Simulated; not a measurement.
## MoSe2 (P6_3/mmc): energy less the reference against volume, fitted and tested on a withheld row

The database entry behind the starting cell has ideal inner coordinates that were not refined, so it need not match the best structure at ambient conditions.

System: MoSe2 (P6_3/mmc), 4 Se and 2 Mo in the cell. From the study “Phonons of MoSe2 (P6_3/mmc) against volume”.

Method: DFT LDA, scalar-relativistic, plane waves, PAW; PAW set soft_1. Settings shared by all rows: cutoff 420 eV. The PAW files were made for PBE; the program adapts parts of them to the functional of the run, but their partial waves stay those of PBE, an approximation that was not tested in this session. Only the zone centre was solved, so an instability at another wavevector cannot show here.

Each row is one cell with its response, relaxed at fixed volume as far as symmetry leaves anything free; energies are extrapolated to zero smearing, and E0 is that at rest; the axis is the Cartesian z axis of the cell; shape and atoms are relaxed in each cell where symmetry leaves them free.

Results; the value marked ? is withheld:

```csv
volume (Å³/atom),energy less the reference (meV/atom)
17.464,39.98
17.852,?
18.24,12.10
18.628,4.89
19.016,1.10
19.21,0.25
19.404,0.00
19.792,0.94
20.18,3.32
20.569,6.62
```

Q: What energy less the reference should the row at volume = 17.852 Å³/atom hold? Fit a suitable law to the other rows.

**Law.** Energy against volume follows the Birch–Murnaghan form, which is a polynomial in the Eulerian strain: third order, a cubic in t = (V/19.21)^(−2/3) − 1. In symbols, E = c0 + c1 t + c2 t² + c3 t³, with energy less the reference in meV/atom.

**Fit.** Least squares on 9 rows gives c0 = 0.29193, c1 = 81.9727, c2 = 6236.53 and c3 = 26582.

```csv
volume (Å³/atom),t,computed,fit,computed − fit
17.464,0.065587,39.98,39.996,-0.016
18.24,0.035146,12.10,12.031,0.069
18.628,0.020722,4.89,4.905,-0.015
19.016,0.0067898,1.10,1.144,-0.044
19.21,0,0.25,0.292,-0.042
19.404,-0.0066764,0.00,0.015,-0.015
19.792,-0.019701,0.94,0.894,0.046
20.18,-0.032307,3.32,3.257,0.063
20.569,-0.044547,6.62,6.666,-0.046
```

The slope vanishes at t = -0.006874, so the minimum lies at V = 19.21 × (1 + t)^(−3/2) = 19.41 Å³/atom. There B = V d²E/dV² = (4/9)(1 + t)² (d²E/dt²) / V = 41.2 GPa.

**Prediction.** At volume = 17.852 Å³/atom, t = 0.050091, so the law predicts 23.387 meV/atom. The computed value is 23.52 meV/atom, 0.133 above the prediction. The row lies between fitted rows, so this is an interpolation. The miss is 3 times the rms residual of the fit, 0.044.

Measured cost of this study's runs, whether or not they are used above (LDA, MoSe2, 6 atoms, cutoff 420 eV), all on 8 threads of Arm Neoverse V1, shared host:

| run | k-mesh | runs | wall time |
| --- | --- | --- | --- |
| cell relaxation | 9×9×2 | 1 | 11 s |
| cell relaxation | 12×12×3 | 10 | 4.7 to 15 s each |
| DFPT phonons and Raman tensors | 12×12×3 | 1 | 19 min |
| DFPT phonons | 12×12×3 | 9 | 2.3 to 2.6 min each |

[Logs are printed without paths, hosts, clocks, repeated set-up lines and the standing remarks that a program may print on its own settings, such as how far it seeks lower states.]

[Hosts, paths, dates, database ids (printed as entryN), source tags and the programs' standing remarks are cut or masked in the printed files.]
